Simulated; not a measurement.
# Collinear magnetic orders of Ni3Sn2S2

Does Ni3Sn2S2 prefer parallel or opposed moments?

Program: an electronic-structure code. Level of theory: PBE; plane-wave spin-polarised DFT, collinear, PAW, self-consistent single point; PAW set soft_1. Results are calculated unless marked as measured.

This is a report of a sequence of runs, with most program output left out.

### 1. Set-up

It takes space group R-3m (No. 166, trigonal). The conventional cell has a = 5.459 Å, b = 5.459 Å, c = 13.169 Å, α = 90.00°, β = 90.00°, γ = 120.00°. Nearest to Ni lie 2 S at 2.22 Å. Nearest to Sn lie 6 Ni at 2.70 Å and 6 S at 3.22 Å. Nearest to Sn lie 6 Ni at 2.73 Å and 2 S at 2.83 Å. Nearest to S lie 3 Ni at 2.22 Å and 4 Sn at 2.83 to 3.22 Å. Farther neighbours and most contacts between anions are not listed.

Structure file:

```cif
data_structure
_symmetry_space_group_name_H-M 'R-3m:H'
_symmetry_Int_Tables_number 166
_cell_length_a 5.4594
_cell_length_b 5.4594
_cell_length_c 13.1686
_cell_angle_alpha 90.000
_cell_angle_beta 90.000
_cell_angle_gamma 120.000
_cell_volume 339.91
loop_
_atom_site_label
_atom_site_type_symbol
_atom_site_symmetry_multiplicity
_atom_site_Wyckoff_symbol
_atom_site_fract_x
_atom_site_fract_y
_atom_site_fract_z
_atom_site_occupancy
Ni1 Ni 9 e 0.00000 0.50000 0.00000 1
Sn1 Sn 3 b 0.33333 0.66667 0.16667 1
Sn2 Sn 3 a 0.00000 0.00000 0.00000 1
S1 S 6 c 0.33333 0.66667 0.88167 1
```

### 2. Start 1: ferro +++

The density is converged from the given moments; the state reached depends on that start.

All moments start parallel, the simplest order.

input.yaml

```yaml
crystal:
  lattice:
    - [2.72972395, 1.5760068573, 4.3895359142]
    - [-2.72972395, 1.5760068573, 4.3895359142]
    - [0.0, -3.1520137147, 4.3895359142]
  atoms:
    - { symbol: Ni, position: [0.0, 0.5, 0.5], spin: 1.0 }
    - { symbol: Ni, position: [0.5, 0.0, 0.5], spin: 1.0 }
    - { symbol: Ni, position: [0.5, 0.5, 0.0], spin: 1.0 }
    - { symbol: Sn, position: [0.5, 0.5, 0.5] }
    - { symbol: Sn, position: [0.0, 0.0, 0.0] }
    - { symbol: S, position: [0.215, 0.215, 0.215] }
    - { symbol: S, position: [0.785, 0.785, 0.785] }
magnetization:
  spin_polarized: true
kpoints:
  mp_grid: { grid: [8, 8, 8] }
hamiltonian:
  xc: pbe
  pseudopotentials: { kind: paw, paw: { folder: soft_1 } }
scf:
  occupations: { method: fermi_dirac, width: 0.05 }
  lower_state_search: "off"
checkpoint:
  write: ground.run
  compress: false
  write_wavefunctions: false
  write_every: 100000
output:
  write_density: true
  write_potential: true
  elf: true
  volumetric_format: npy
```

Run with:

```bash
> dft run input.yaml --threads 4 --pin off --max-ram 15360MiB --backend cpu --events-out ev --progress --plain --runs-dir out
```

Run time: 29 s. Hardware: 4 threads of Arm Neoverse V1, shared host; peak memory 0.83 GiB; 1.9 min of CPU time.

The site moment vanishes on all atoms.

The run ends non-magnetic by the rule used here (no moment over 0.15 μB; the largest is 0.000).

Valence density in the ac plane of the conventional cell at fractional y = 0.000, with atoms of Ni and Sn and S within 0.2 Å of it. It is the smooth field of the valence electrons, not physical close to the nuclei.

Values in e/Å³, 24 rows by 15 columns, each cell a mean:
```
 8  4  1  0  0  1  6 21 13  2  0  0  0  2  6
 1  1  0  0  0  0  0  1  1  0  0  0  0  0  1
 0  0  0  0  0  0  0  0  0  0  0  0  0  0  0
 1  1  0  0  0  0  0  0  0  0  0  0  0  0  1
 1  1  1  0  0  0  0  0  0  0  0  0  0  1  1
 1  1  1  0  0  0  0  0  0  0  0  0  1  1  1
 1  1  1  0  0  0  0  0  0  0  0  0  0  1  1
 0  0  0  1  1  0  0  0  0  0  1  1  1  0  0
 0  0  0  1  1  0  0  0  0  0  0  1  0  0  0
 0  0  0  0  0  0  0  0  0  0  0  0  0  0  0
 2  1  0  0  0  0  0  0  0  0  0  0  0  1  2
10  5  1  0  0  0  0  0  0  0  0  0  1  3  8
 8  4  1  0  0  0  0  0  0  0  0  0  0  2  6
 1  1  0  0  0  0  0  0  0  0  0  0  0  0  1
 0  0  0  0  0  0  0  0  0  0  0  0  0  0  0
 0  0  0  1  1  0  0  0  0  0  1  1  1  0  0
 0  0  0  1  1  0  0  0  0  0  0  1  1  0  0
 1  1  1  0  0  0  0  0  0  0  0  0  0  1  1
 0  1  1  0  0  0  0  0  0  0  0  0  1  1  1
 1  1  1  0  0  0  0  0  0  0  0  0  0  1  1
 1  0  0  0  0  0  0  0  0  0  0  0  0  0  1
 0  0  0  0  0  0  0  0  0  0  0  0  0  0  0
 2  1  0  0  0  0  1  2  2  1  0  0  0  1  2
10  5  1  0  0  1 10 36 21  3  0  0  1  3  8
```
Columns run along a (5.5 Å), rows up along c (13.2 Å), edges of the conventional cell, whose origin can differ from the input's. Atoms in or near the plane, at fractional coordinates: Ni at (0.50, 0.00), Sn at (0.00, 0.50), Sn at (0.00, 0.00), S at (0.00, 0.21), S at (0.00, 0.78).

ELF in the ac plane of the conventional cell at fractional y = 0.000, with atoms of Ni and Sn and S within 0.2 Å of it. It is the smooth field of the valence electrons, not physical close to the nuclei.

Ten even steps from '_' (0.01) to '@' (0.84), each cell a mean:
```
__..----::::==##**::::----::__
::::::::::::::::::::::::::::::
++==::......::--::::..__..--==
@@@@##--__....::::..__..++%%@@
--##@@**::............==%%@@==
::**@@**::..........::==%%%%--
####++::..::::----::::::==**##
--::..::::::::----::::::..::--
::::......::::--::::......::::
------::::::::..::::::::------
::------::............::----::
____::::..__________..::--..__
__..----..__________..::--::__
--------::............::------
----::::::::::::::::::::::----
::::..::::::::----::..::....::
++==::..::::------::....::--==
**%%##--::::::::::::::::++%%##
..**@@**::............==%%%%::
**%%@@++..__..........--%%@@##
@@%%++::__..::::::..__..--##@@
----::....::::::::::......::--
::::----::::::--::::::----::::
____--==::::++@@%%--::----..__
```
Columns run along a (5.5 Å), rows up along c (13.2 Å), edges of the conventional cell, whose origin can differ from the input's. Atoms in or near the plane, at fractional coordinates: Ni at (0.50, 0.00), Sn at (0.00, 0.50), Sn at (0.00, 0.00), S at (0.00, 0.21), S at (0.00, 0.78).

### 3. Run 2 (antiferro q=(0,0,1/2) +−+−+−)

Wavevectors q are in fractions of the reciprocal vectors of the first cell as typed.

Now an order with opposed moments, at the same cutoff and smearing.

The cell is doubled to 14 atoms to hold this order.

input.yaml, the sections that differ from step 2:

```yaml
crystal:
  lattice:
    - [2.72972395, 1.5760068573, 4.3895359142]
    - [-2.72972395, 1.5760068573, 4.3895359142]
    - [0.0, -6.3040274294, 8.7790718284]
  atoms:
    - { symbol: Ni, position: [0.0, 0.5, 0.25], spin: 1.0 }
    - { symbol: Ni, position: [0.0, 0.5, 0.75], spin: -1.0 }
    - { symbol: Ni, position: [0.5, 0.0, 0.25], spin: 1.0 }
    - { symbol: Ni, position: [0.5, 0.0, 0.75], spin: -1.0 }
    - { symbol: Ni, position: [0.5, 0.5, 0.0], spin: 1.0 }
    - { symbol: Ni, position: [0.5, 0.5, 0.5], spin: -1.0 }
    - { symbol: Sn, position: [0.5, 0.5, 0.25] }
    - { symbol: Sn, position: [0.5, 0.5, 0.75] }
    - { symbol: Sn, position: [0.0, 0.0, 0.0] }
    - { symbol: Sn, position: [0.0, 0.0, 0.5] }
    - { symbol: S, position: [0.215, 0.215, 0.1075] }
    - { symbol: S, position: [0.215, 0.215, 0.6075] }
    - { symbol: S, position: [0.785, 0.785, 0.3925] }
    - { symbol: S, position: [0.785, 0.785, 0.8925] }
kpoints:
  mp_grid: { grid: [8, 8, 4] }
# magnetization, hamiltonian, scf, checkpoint: as in step 2
# output: removed
```

Run time: 4.7 min. Hardware: 4 threads; peak memory 2.7 GiB.

The site moment vanishes on all atoms.

The run ends non-magnetic by the rule used here (no moment over 0.15 μB; the largest is 0.000).

### 4. Run 3 (antiferro q=(0,1/2,1/2) +−+−+−)

A self-consistent run from these starting moments shows which magnetic state they lead to.

The cell is doubled to 14 atoms to hold this order.

This run holds the same structure in another cell (b 5.404 → 10.808 Å, c 10.808 → 9.328 Å, α 60.7 → 30.3°, β 60.7 → 55.4°).

input.yaml, the sections that differ from step 3:

```yaml
crystal:
  lattice:
    - [2.72972395, 1.5760068573, 4.3895359142]
    - [-5.4594479, 3.1520137146, 8.7790718284]
    - [-2.72972395, -1.5760068574, 8.7790718284]
  atoms:
    - { symbol: Ni, position: [0.0, 0.0, 0.5], spin: 1.0 }
    - { symbol: Ni, position: [0.0, 0.5, 0.5], spin: -1.0 }
    - { symbol: Ni, position: [0.5, 0.75, 0.5], spin: 1.0 }
    - { symbol: Ni, position: [0.5, 0.25, 0.5], spin: -1.0 }
    - { symbol: Ni, position: [0.5, 0.25, 0.0], spin: 1.0 }
    - { symbol: Ni, position: [0.5, 0.75, 0.0], spin: -1.0 }
    - { symbol: Sn, position: [0.5, 0.0, 0.5] }
    - { symbol: Sn, position: [0.5, 0.5, 0.5] }
    - { symbol: Sn, position: [0.0, 0.0, 0.0] }
    - { symbol: Sn, position: [0.0, 0.5, 0.0] }
    - { symbol: S, position: [0.215, 0.0, 0.215] }
    - { symbol: S, position: [0.215, 0.5, 0.215] }
    - { symbol: S, position: [0.785, 0.0, 0.785] }
    - { symbol: S, position: [0.785, 0.5, 0.785] }
kpoints:
  mp_grid: { grid: [8, 4, 8] }
# magnetization, hamiltonian, scf, checkpoint: as in step 3
```

Wall time 2.3 min (4 threads); peak memory 2.5 GiB.

The site moment vanishes on all atoms.

The run ends non-magnetic by the rule used here (no moment over 0.15 μB; the largest is 0.000).

### 5. Run 4 (antiferro q=(0,1/2,1/2) +−+−−+)

The cell is doubled to 14 atoms to hold this order.

Edit input.yaml of step 4 so:

```diff
@@ -10,4 +10,4 @@
     - { symbol: Ni, position: [0.5, 0.25, 0.5], spin: -1.0 }
-    - { symbol: Ni, position: [0.5, 0.25, 0.0], spin: 1.0 }
-    - { symbol: Ni, position: [0.5, 0.75, 0.0], spin: -1.0 }
+    - { symbol: Ni, position: [0.5, 0.25, 0.0], spin: -1.0 }
+    - { symbol: Ni, position: [0.5, 0.75, 0.0], spin: 1.0 }
     - { symbol: Sn, position: [0.5, 0.0, 0.5] }
```

Elapsed: 2 min, on 4 threads; peak memory 2.5 GiB.

The run ends non-magnetic by the rule used here (no moment over 0.15 μB; the largest is 0.000).

### 6. What came out

```yaml
lowest_state_found: non-magnetic
starts_that_kept_a_moment: 0 of 4
```

**Reading.** None of the 4 starts keeps a moment, so these runs find no magnetism at this level; orders in larger cells may still exist. The runs' energies spread over under 0.001 meV an atom.

**Limits.** Only free energies at a smearing of 0.05 eV are compared; with states at the Fermi level the differences shift at zero width. Only the starts of this study were tried, which is no proof of the ground state: further patterns and wavevectors are not in the ranking. The cell is a database entry; whether it is the phase that this substance takes at low temperature was not checked, so the results belong to this structure alone. The program's own search for lower states was off in the run that this rests on. This state has no gap, for one spin at least. Whether the real crystal is a metal was not checked: correlation or a distortion that this level or cell lacks can open a gap in such compounds.

[Logs and program files are shortened in this print: banners, set-up blocks, solver, clock and traceback lines can be left out without a mark of their own.]

[Logs are printed without paths, hosts, clocks, repeated set-up lines and the standing remarks that a program may print on its own settings, such as how far it seeks lower states.]

[Hosts, paths, dates, database ids (printed as entryN), source tags and the programs' standing remarks are cut or masked in the printed files.]

[Where a cell is said to come from a database of computed structures, the database is the Materials Project.]
